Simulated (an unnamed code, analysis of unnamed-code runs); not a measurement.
# MgF2 (P4_2/mnm), nudged elastic band: F_i by the interstitialcy path (q = −1), part 4 of 5

Aim: the barrier of one jump in MgF2 (P4_2/mnm) at charge −1: F_i by the interstitialcy path. The model is a cell of 72 host atoms with 1 F put in; F is the atom that moves.

unnamed code; plane-wave PAW DFT, PBEsol; nudged elastic band between two relaxed defect structures at fixed charge in a uniform background; PAW set soft_1.

So far: Set-up; Relaxation of the start point, charge −1; Relaxation of the end point, charge −1; Nudged elastic band, charge −1.

## Step 4: Nudged elastic band, charge −1 (continued)

Track of the atom that was set to move:

```tsv
image	x (Å)	y (Å)	z (Å)	nearest neighbour	distance (Å)
0	-0.011	2.309	2.299	Mg	2.232
1	-0.241	2.379	2.398	Mg	2.058
2	-0.436	2.409	2.57	Mg	2.008
3	-0.623	2.474	2.707	Mg	1.99
4	-0.745	2.547	2.768	Mg	1.971
5	-0.86	2.631	2.822	Mg	1.966
6	-0.958	2.733	2.845	Mg	1.956
```

The band met its tolerance of 0.04 eV/Å after 8 iterations, with image 3 on top (the start counts as 0). F73, which moves farthest between the ends, has 4 Mg at 2.23 to 2.27 Å and 4 F at 2.34 Å nearest at the start and 2 Mg at 1.99 to 2.07 Å and 1 F at 2.27 Å at the top.

## Step 5: Single point at the start point, PBEsol, denser k-mesh

Three single points on a mesh of more k-points (start, top, end) test the sampling. The start is shown; top and end are run alike.

This step: plane-wave PAW DFT, PBEsol; single point of a defect supercell on a structure of the PBEsol path; PAW set soft_1.

qm1.start.mesh/input.yaml

```yaml
crystal:
  lattice:
    - [9.27873723, 0.0, 0.0]
    - [0.0, 9.27873723, 0.0]
    - [0.0, 0.0, 9.19092355]
  atoms:
    - { symbol: Mg, position: [0.23089727, 0.24893062, 0.17465914] }
    - { symbol: Mg, position: [-0.0035682, -0.0075171, -0.00481814] }
[... 3 atom lines left out ...]
    - { symbol: F, position: [0.13110613, 0.44021135, 0.14967902] }
[... 1 atom line left out ...]
    - { symbol: Mg, position: [-0.00144197, 0.01998419, 0.32506237] }
[... 3 atom lines left out ...]
    - { symbol: F, position: [0.09968502, 0.3951472, 0.49952007] }
[... 13 atom lines left out ...]
    - { symbol: Mg, position: [0.00069593, 0.48139123, 0.32554636] }
[... 10 atom lines left out ...]
    - { symbol: Mg, position: [0.76933106, 0.25106657, 0.17469729] }
[... 1 atom line left out ...]
    - { symbol: F, position: [0.85487483, 0.35009377, 0.00035376] }
    - { symbol: F, position: [0.86709964, 0.05864967, 0.14861143] }
[... 2 atom lines left out ...]
    - { symbol: Mg, position: [0.7422556, 0.25366897, 0.50469233] }
[... 1 atom line left out ...]
    - { symbol: F, position: [0.80907968, 0.38248586, 0.35086585] }
    - { symbol: F, position: [0.89980324, 0.10521702, 0.49981788] }
    - { symbol: F, position: [0.65623118, 0.15101193, 0.33481237] }
[... 25 atom lines left out ...]
    - { symbol: F, position: [-0.00119112, 0.24881762, 0.25009247] }
total_charge: -1
basis:
  ecutwfc: 420
  xc_grid: 2
hamiltonian:
  xc: pbesol
  pseudopotentials: { kind: paw, paw: { folder: soft_1 }, xc_functional: pbe }
kpoints:
  mp_grid: { grid: [2, 2, 2], shift: [0.5, 0.5, 0.5] }
scf:
  occupations: { method: fixed }
  max_iter: 120
output:
  forces: true
  eigenvalues: true
checkpoint:
  write: "../qm1.start.mesh.run"
  compress: false
  write_wavefunctions: false
  write_every: 100000
```

Run with:

```sh
$ dft run input.yaml --threads 4 --pin off --max-ram 8478MiB --backend cpu --events-out ev --progress --plain --runs-dir out
```

Numbers of over 12 decimals in the logs are rounded to 6 here.

The log of the run:

```text
[...]
Crystal: 73 atoms, lattice volume = 791.292 Å³
Basis set: ecut = 420 eV, 15483 PW (Γ), exchange–correlation on 128×128×128 points (8 copies of the dense FFT grid, shifted against one another)
Bands: 365, of which v1, the nominal top of the filled ones, is band 292 counted from 1 (291 counted from 0)
Symmetry: 1 space group operations
[...]
k-points: 4 of 8 (time reversal used)
[...]
SCF iter   1: F=—  HF=-85247.810655 eV  |F-HF|=—  |Δ(HF+E_count)|=         —  Δρ=1.16e-1  dr2=7.09e1  ethr=3.10e-3  ⟨swp⟩=5.0  Hψ=5236  notcnv=0  defer=280
[...]
SCF iter   3: F=—  HF=-85223.985976 eV  |F-HF|=—  |Δ(HF+E_count)|=    2.63e0  Δρ=1.83e-2  dr2=2.87e0  ethr=2.52e-3  ⟨swp⟩=2.0  Hψ=2240  notcnv=0  defer=172
[...]
Fermi energy:    3.124140 eV
[...]
--- Forces (eV/Å), atoms counted from 1 ---
  atom   1  Mg     0.00118695     0.00013559    -0.00049960
  atom   2  Mg    -0.00007010    -0.00032622    -0.00017896
  [... 3 atoms left out ...]
  atom   6  F     -0.00024981     0.00066651    -0.00002239
  [... 1 atom left out ...]
  atom   8  Mg     0.00009659    -0.00126895     0.00050886
  [... 3 atoms left out ...]
  atom  12  F      0.00018967    -0.00016729     0.00020172
  [... 13 atoms left out ...]
  atom  26  Mg    -0.00019061     0.00198371     0.00056704
  [... 10 atoms left out ...]
  atom  37  Mg    -0.00074060     0.00001700    -0.00033036
  [... 2 atoms left out ...]
  atom  40  F     -0.00041326    -0.00107661    -0.00026668
  [... 2 atoms left out ...]
  atom  43  Mg    -0.00033606     0.00020286     0.00011028
  [... 1 atom left out ...]
  atom  45  F     -0.00014299    -0.00035744    -0.00003623
  atom  46  F      0.00006092     0.00010883     0.00034864
  [... 26 atoms left out ...]
  atom  73  F     -0.00050449    -0.00026176    -0.00066521
  max |Σ_I F_I| component: 3.27e-6 eV/Å
--- Band table (eV) ---
[...]
[... further k-points left out ...]
[key lines of the parts left out:]
SCF converged after 11 iterations
Free energy (F): -85223.362517 eV
```

Elapsed: 65 s, on 4 threads of Arm Neoverse V1, shared host; peak memory 4.6 GiB.

Read from the output:

| Item | Value |
| --- | --- |
| free energy | -85223.3625 eV |

## Step 6: Barrier from single points, PBEsol, denser k-mesh

Analysis of the runs above: barrier from PBEsol single points on the PBEsol path; PAW set soft_1.

It gives:

| Property | Result |
| --- | --- |
| barrier forward | 0.03097 eV |
| barrier backward | 0.03567 eV |
| end less start | -0.004704 eV |

This gives 0.031 eV against the band's 0.031 eV (backward 0.036 against 0.036 eV). This mesh holds only the band's own point and its sign variants, so it tests the average over those and no finer sampling.

## Step 7: Single point at the start point, r2SCAN

Three single points with a meta-GGA, at its higher cutoff of 500 eV, show what it does to the barrier on the path found. The start is shown; top and end are run alike.

This step: plane-wave PAW DFT, r2SCAN; single point of a defect supercell on a structure of the PBEsol path; PAW set soft_1.

qm1.start.r2scan/input.yaml, as its differences from qm1.start.mesh/input.yaml of step 5:

```diff
@@ -31,9 +31,9 @@
 basis:
-  ecutwfc: 420
+  ecutwfc: 500
   xc_grid: 2
 hamiltonian:
-  xc: pbesol
-  pseudopotentials: { kind: paw, paw: { folder: soft_1 }, xc_functional: pbe }
+  xc: r2scan
+  pseudopotentials: { kind: paw, paw: { folder: soft_1 } }
 kpoints:
-  mp_grid: { grid: [2, 2, 2], shift: [0.5, 0.5, 0.5] }
+  mp_grid: { grid: [1, 1, 1], shift: [0.25, 0.25, 0.25] }
 scf:
@@ -45,3 +45,3 @@
 checkpoint:
-  write: "../qm1.start.mesh.run"
+  write: "../qm1.start.r2scan.run"
   compress: false
```

The log of the run:

```text
[...]
Crystal: 73 atoms, lattice volume = 791.292 Å³
Basis set: ecut = 500 eV, 20053 PW (Γ), exchange–correlation on 144×144×144 points (8 copies of the dense FFT grid, shifted against one another)
Bands: 365, of which v1, the nominal top of the filled ones, is band 292 counted from 1 (291 counted from 0)
Symmetry: 1 space group operations
[...]
k-points: 1
[...]
SCF iter   1: F=—  HF=-86054.428915 eV  |F-HF|=—  |Δ(HF+E_count)|=         —  Δρ=1.09e-1  dr2=5.87e1  dr2_τ=6.96e-1  ethr=3.10e-3  ⟨swp⟩=5.0  Hψ=1151  notcnv=0  defer=70
[...]
SCF iter  10: F=-86040.655357 eV  HF=-86040.655357 eV  |F-HF|=6.29e-9  |Δ(HF+E_count)|=   8.00e-8  Δρ=1.99e-6  dr2=1.79e-8  dr2_τ=1.98e-9  ethr=1.71e-11  ⟨swp⟩=12.0  Hψ=1603  notcnv=0
SCF 1 converged in 10 iterations: F = -86040.655357 eV  dr2 = 1.79e-8
[...]
SCF converged after 10 iterations
Free energy (F): -86040.655357 eV
[...]
Internal energy: -86040.655357 eV  (E = F + TS)
E sigma→0 (E₀):  -86040.655357 eV
Fermi energy:    2.629714 eV
[...]
--- Forces (eV/Å), atoms counted from 1 ---
  atom   1  Mg     0.01765880     0.00829539    -0.00078327
  atom   2  Mg    -0.01814445    -0.01148935     0.00086745
  [... 3 atoms left out ...]
  atom   6  F     -0.01977944    -0.02697389    -0.01463646
  [... 1 atom left out ...]
  atom   8  Mg     0.00820849    -0.01687608     0.00083370
  [... 3 atoms left out ...]
  atom  12  F      0.00478346    -0.01502107    -0.00274617
  [... 13 atoms left out ...]
  atom  26  Mg    -0.00825651     0.01868966     0.00089459
  [... 10 atoms left out ...]
  atom  37  Mg    -0.01657832    -0.00786751    -0.00056927
  [... 2 atoms left out ...]
  atom  40  F      0.02051099     0.02751792    -0.01519303
  [... 2 atoms left out ...]
  atom  43  Mg    -0.01137979     0.01802665    -0.00094291
  [... 1 atom left out ...]
  atom  45  F      0.02825467    -0.02068680     0.01481809
  atom  46  F     -0.00496296     0.01532360    -0.00225151
  [... 26 atoms left out ...]
  atom  73  F     -0.00167452    -0.00185747    -0.00102940
  max |Σ_I F_I| component: 1.28e-3 eV/Å
--- Band table (eV) ---
[...]
```

Run time: 30 s. Hardware: 4 threads; peak memory 2.2 GiB.

This step gave:

| Property | Result |
| --- | --- |
| free energy | -86040.6554 eV |

## Step 8: Barrier from single points, r2SCAN

Analysis of the runs above: barrier from r2SCAN single points on the PBEsol path; PAW set soft_1.

It gives:

```
barrier forward  : 0.03378 eV
barrier backward : 0.04200 eV
end less start   : -0.008217 eV
```

This gives 0.034 eV against the band's 0.031 eV.

## Step 9: Single point at the top of the path, PBEsol

A single point at the top of the band gives the levels near the gap and the populations there.

This step: plane-wave PAW DFT, PBEsol; single point of a defect supercell on a structure of the PBEsol path; PAW set soft_1.

qm1.top.probe/input.yaml

```yaml
crystal:
  lattice:
    - [9.27873723, 0.0, 0.0]
    - [0.0, 9.27873723, 0.0]
    - [0.0, 0.0, 9.19092355]
  atoms:
    - { symbol: Mg, position: [0.2528537, 0.25433858, 0.16779266] }
    - { symbol: Mg, position: [0.00247347, -0.0076258, -0.00477542] }
[... 3 atom lines left out ...]
    - { symbol: F, position: [0.11305734, 0.41562821, 0.15942297] }
[... 1 atom line left out ...]
    - { symbol: Mg, position: [-0.0060814, 0.01939126, 0.32768584] }
[... 2 atom lines left out ...]
    - { symbol: F, position: [0.17009988, 0.14349773, 0.33434264] }
    - { symbol: F, position: [0.09678162, 0.39935919, 0.50055181] }
[... 13 atom lines left out ...]
    - { symbol: Mg, position: [-0.017754, 0.48144936, 0.33258149] }
[... 10 atom lines left out ...]
    - { symbol: Mg, position: [0.75981254, 0.24780451, 0.16797446] }
[... 1 atom line left out ...]
    - { symbol: F, position: [0.85254581, 0.34820541, -0.00077291] }
    - { symbol: F, position: [0.87923899, 0.06640652, 0.14594891] }
[... 2 atom lines left out ...]
    - { symbol: Mg, position: [0.74761486, 0.25933639, 0.49801602] }
[... 1 atom line left out ...]
    - { symbol: F, position: [0.7675866, 0.43068846, 0.36967784] }
    - { symbol: F, position: [0.89464703, 0.09707346, 0.50667555] }
[... 26 atom lines left out ...]
    - { symbol: F, position: [-0.06718246, 0.26663952, 0.29456384] }
total_charge: -1
basis:
  ecutwfc: 420
  xc_grid: 2
hamiltonian:
  xc: pbesol
  pseudopotentials: { kind: paw, paw: { folder: soft_1 }, xc_functional: pbe }
kpoints:
  mp_grid: { grid: [1, 1, 1], shift: [0.25, 0.25, 0.25] }
scf:
  occupations: { method: fixed }
  max_iter: 120
output:
  forces: true
  eigenvalues: true
  eigenstates: { localisation: true }
  populations: true
  write_density: true
  write_potential: true
  volumetric_format: npy
  elf: true
checkpoint:
  write: "../qm1.top.probe.run"
  compress: false
  write_wavefunctions: false
  write_every: 100000
```

The log of the run:

```text
[...]
Crystal: 73 atoms, lattice volume = 791.292 Å³
Basis set: ecut = 420 eV, 15483 PW (Γ), exchange–correlation on 128×128×128 points (8 copies of the dense FFT grid, shifted against one another)
Bands: 365, of which v1, the nominal top of the filled ones, is band 292 counted from 1 (291 counted from 0)
Symmetry: 1 space group operations
[...]
k-points: 1
[...]
SCF iter   1: F=—  HF=-85247.749289 eV  |F-HF|=—  |Δ(HF+E_count)|=         —  Δρ=1.16e-1  dr2=7.07e1  ethr=3.10e-3  ⟨swp⟩=5.0  Hψ=1312  notcnv=0  defer=70
[...]
SCF iter  11: F=-85223.331416 eV  HF=-85223.331416 eV  |F-HF|=7.47e-9  |Δ(HF+E_count)|=   1.65e-7  Δρ=1.06e-6  dr2=7.51e-9  ethr=1.71e-11  ⟨swp⟩=18.0  Hψ=3204  notcnv=0
SCF 1 converged in 11 iterations: F = -85223.331416 eV  dr2 = 7.51e-9
[...]
SCF converged after 11 iterations
Free energy (F): -85223.331416 eV
[...]
[... 10 atoms left out ...]
  atom  37  Mg     0.01213884     0.01467634     0.01166174
  [... 2 atoms left out ...]
  atom  40  F      0.01013205     0.00219100    -0.00717725
  [... 2 atoms left out ...]
  atom  43  Mg     0.01700443     0.00625426    -0.00496794
  [... 1 atom left out ...]
  atom  45  F     -0.00572093    -0.00742646    -0.01434172
  [... 27 atoms left out ...]
  atom  73  F     -0.00960174    -0.00927929     0.01356787
  max |Σ_I F_I| component: 7.15e-6 eV/Å
--- Band table (eV) ---
[...]
--- Löwdin populations: 73 sites ---
  site symbol       q [e]
     0     Mg      8.3480
     1     Mg      8.3477
  [... 3 atoms left out ...]
     5      F      7.7750
  [... 1 atom left out ...]
     7     Mg      8.3524
  [... 2 atoms left out ...]
    10      F      7.7741
    11      F      7.7760
  [... 13 atoms left out ...]
    25     Mg      8.3582
  [... 10 atoms left out ...]
    36     Mg      8.3558
  [... 2 atoms left out ...]
    39      F      7.7762
  [... 2 atoms left out ...]
    42     Mg      8.3556
  [... 1 atom left out ...]
    44      F      7.7682
  [... 27 atoms left out ...]
    72      F      7.7684
  spilling = 0.004406 (of n_electrons = 584.000000)
[key lines of the parts left out:]
Fermi energy:    3.512523 eV
```

It took 28 s on 4 threads; peak memory 1.6 GiB.

Numbers from this step:

| Item | Value |
| --- | --- |
| free energy | -85223.3314 eV |

States next to the filling edge at the first k-point, on the run's own zero (eigenstates.tsv). The participation number counts the atoms that a state is spread over, of 73; bands count from 0.

```tsv
spin	band	energy (eV)	occupation	participation	largest share on	share
both	286	2.263	2.00	7.4	F29	0.34
both	287	2.391	2.00	9.5	F45	0.22
both	288	2.426	2.00	8.7	F45	0.19
both	289	2.719	2.00	5.9	F73	0.28
both	290	2.798	2.00	4.5	F73	0.34
both	291	3.513	2.00	3.0	F73	0.41
both	292	9.822	0.00	71.1	F72	0.02
both	293	11.056	0.00	59.4	F21	0.03
both	294	11.063	0.00	59.0	F5	0.03
both	295	11.151	0.00	69.4	F58	0.02
both	296	12.072	0.00	68.8	F36	0.02
```

Under PBEsol at one point at (¼, ¼, ¼), the highest filled state is spread over 3 of 73 atoms, and the lowest empty one, 6.31 eV above it, is spread over 71 of 73 atoms.

Löwdin populations of the atoms near the centre, and their excess over far atoms of the same element, which can also hold differences between inequivalent host sites (the log counts sites from 0):

```tsv
atom	distance from the centre (Å)	electrons	excess
F73	0.31	7.768	-0.009
Mg26	1.81	8.358	0.011
Mg37	1.96	8.356	0.009
F45	2.03	7.768	-0.010
F6	2.39	7.775	-0.003
Mg43	2.53	8.356	0.009
F40	2.58	7.776	-0.002
F12	2.67	7.776	-0.002
```

ELF in the ab plane at fractional z = 0.292, through the centre, with atoms of Mg and F within 0.45 Å of it. It is the smooth field of the valence electrons, not physical close to the nuclei.

Values, 13 rows by 16 columns, each cell a mean:
```
0.14 0.12 0.10 0.02 0.19 0.42 0.28 0.15 0.19 0.10 0.10 0.02 0.19 0.40 0.29 0.13
0.05 0.19 0.12 0.07 0.59 0.78 0.75 0.29 0.04 0.15 0.10 0.07 0.58 0.78 0.76 0.31
0.01 0.04 0.08 0.06 0.43 0.74 0.69 0.25 0.02 0.09 0.16 0.09 0.38 0.73 0.70 0.26
0.08 0.49 0.67 0.44 0.10 0.16 0.12 0.03 0.14 0.63 0.75 0.56 0.11 0.14 0.12 0.02
0.15 0.72 0.77 0.74 0.21 0.06 0.17 0.10 0.16 0.70 0.77 0.70 0.16 0.05 0.15 0.08
0.07 0.35 0.57 0.43 0.07 0.08 0.22 0.11 0.12 0.21 0.39 0.19 0.05 0.06 0.15 0.10
0.26 0.05 0.06 0.03 0.04 0.11 0.08 0.14 0.31 0.13 0.05 0.29 0.51 0.28 0.06 0.29
0.10 0.11 0.14 0.04 0.41 0.71 0.63 0.18 0.09 0.10 0.08 0.43 0.72 0.42 0.08 0.15
0.34 0.05 0.04 0.07 0.57 0.78 0.77 0.36 0.04 0.08 0.04 0.14 0.24 0.20 0.61 0.70
0.57 0.07 0.27 0.20 0.16 0.46 0.41 0.12 0.02 0.19 0.37 0.24 0.06 0.48 0.73 0.71
0.22 0.38 0.77 0.74 0.29 0.04 0.06 0.04 0.12 0.65 0.78 0.73 0.20 0.18 0.52 0.60
0.09 0.42 0.76 0.75 0.31 0.07 0.21 0.10 0.08 0.51 0.75 0.67 0.17 0.04 0.05 0.08
0.30 0.08 0.24 0.24 0.05 0.03 0.06 0.20 0.27 0.10 0.19 0.14 0.02 0.04 0.05 0.28
```
Columns run along a (9.3 Å), rows up along b (9.3 Å). Atoms in or near the plane, at fractional coordinates: Mg at (0.99, 0.02), F at (0.35, 0.35), F at (0.17, 0.14), Mg at (0.98, 0.48), F at (0.35, 0.85), F at (0.15, 0.65), Mg at (0.50, 0.00), F at (0.65, 0.15), Mg at (0.52, 0.49), F at (0.85, 0.85), F at (0.64, 0.67), F at (0.93, 0.27).

Electrostatic potential energy in the ab plane at fractional z = 0.292, through the centre, with atoms of Mg and F within 0.45 Å of it. With pseudopotentials it is smooth inside the atoms' cores, unlike the true potential.

Ten even steps from '0' (-38 eV) to '9' (11 eV), each cell a mean:
```
15899999998510278999999862
78899999988865789999998887
99999998435888899999942589
99999997214999999999821489
99999988547999999998865799
99999888899999999988889999
99987888999999985578899999
99732689999999961159999999
99721599999999973379999999
89866899999988888899999988
57899999999863478999999875
05899999999720058999999730
04899999999730058999899720
36899999988865578998799852
88999998535888889999899987
99999998313899999999999867
89999988647999999998898312
79999888899999999988897101
99998888999999998688898424
99963489999999983148999989
88841279999999983149999998
57875699999877887689999875
03799999998731479999999840
01799999998400168999999730
```
Columns run along a (9.3 Å; values clipped at the 3rd and 97th percentile), rows up along b (9.3 Å). Atoms in or near the plane, at fractional coordinates: Mg at (0.99, 0.02), F at (0.35, 0.35), F at (0.17, 0.14), Mg at (0.98, 0.48), F at (0.35, 0.85), F at (0.15, 0.65), Mg at (0.50, 0.00), F at (0.65, 0.15), Mg at (0.52, 0.49), F at (0.85, 0.85), F at (0.64, 0.67), F at (0.93, 0.27).

Valence density in the ab plane at fractional z = 0.292, through the centre, with atoms of Mg and F within 0.45 Å of it. It is the smooth field of the valence electrons, not physical close to the nuclei.

Ten steps, logarithmic in the rise over the least value, from '0' (0 e/Å³) to '9' (12 e/Å³), each cell a mean:
```
63100000111278510000011126
11110002343222211000234321
01110014675310111001367631
00000024786310000001478631
00000013565200000111356520
00111112332100013321123210
01244321110000146642111000
02477531000000258863100000
02578631001100257752000100
01356420011111134421001111
31122100001124411110001123
73100000000158730011211158
84100000111158731123431169
52110002343223311124532135
11100013676311111123331122
21000014787310000011212454
41000013565200000000124787
52011112232100011211125898
31134421110000024542114686
11357641000000147763111343
11368742001100247863100111
32246531001111135542000012
85122210001256412210000148
96100000000389710000000159
```
Columns run along a (9.3 Å), rows up along b (9.3 Å). Atoms in or near the plane, at fractional coordinates: Mg at (0.99, 0.02), F at (0.35, 0.35), F at (0.17, 0.14), Mg at (0.98, 0.48), F at (0.35, 0.85), F at (0.15, 0.65), Mg at (0.50, 0.00), F at (0.65, 0.15), Mg at (0.52, 0.49), F at (0.85, 0.85), F at (0.64, 0.67), F at (0.93, 0.27).

The distance between the highest filled and the lowest empty level goes from 6.70 eV at the start to 6.31 eV at the top.

(Continued in part 5 of 5.)

[Logs are printed without paths, hosts, clocks, repeated set-up lines and the standing remarks that a program may print on its own settings, such as how far it seeks lower states.]

[Hosts, paths, dates, database ids (printed as entryN), source tags and the programs' standing remarks are cut or masked in the printed files.]
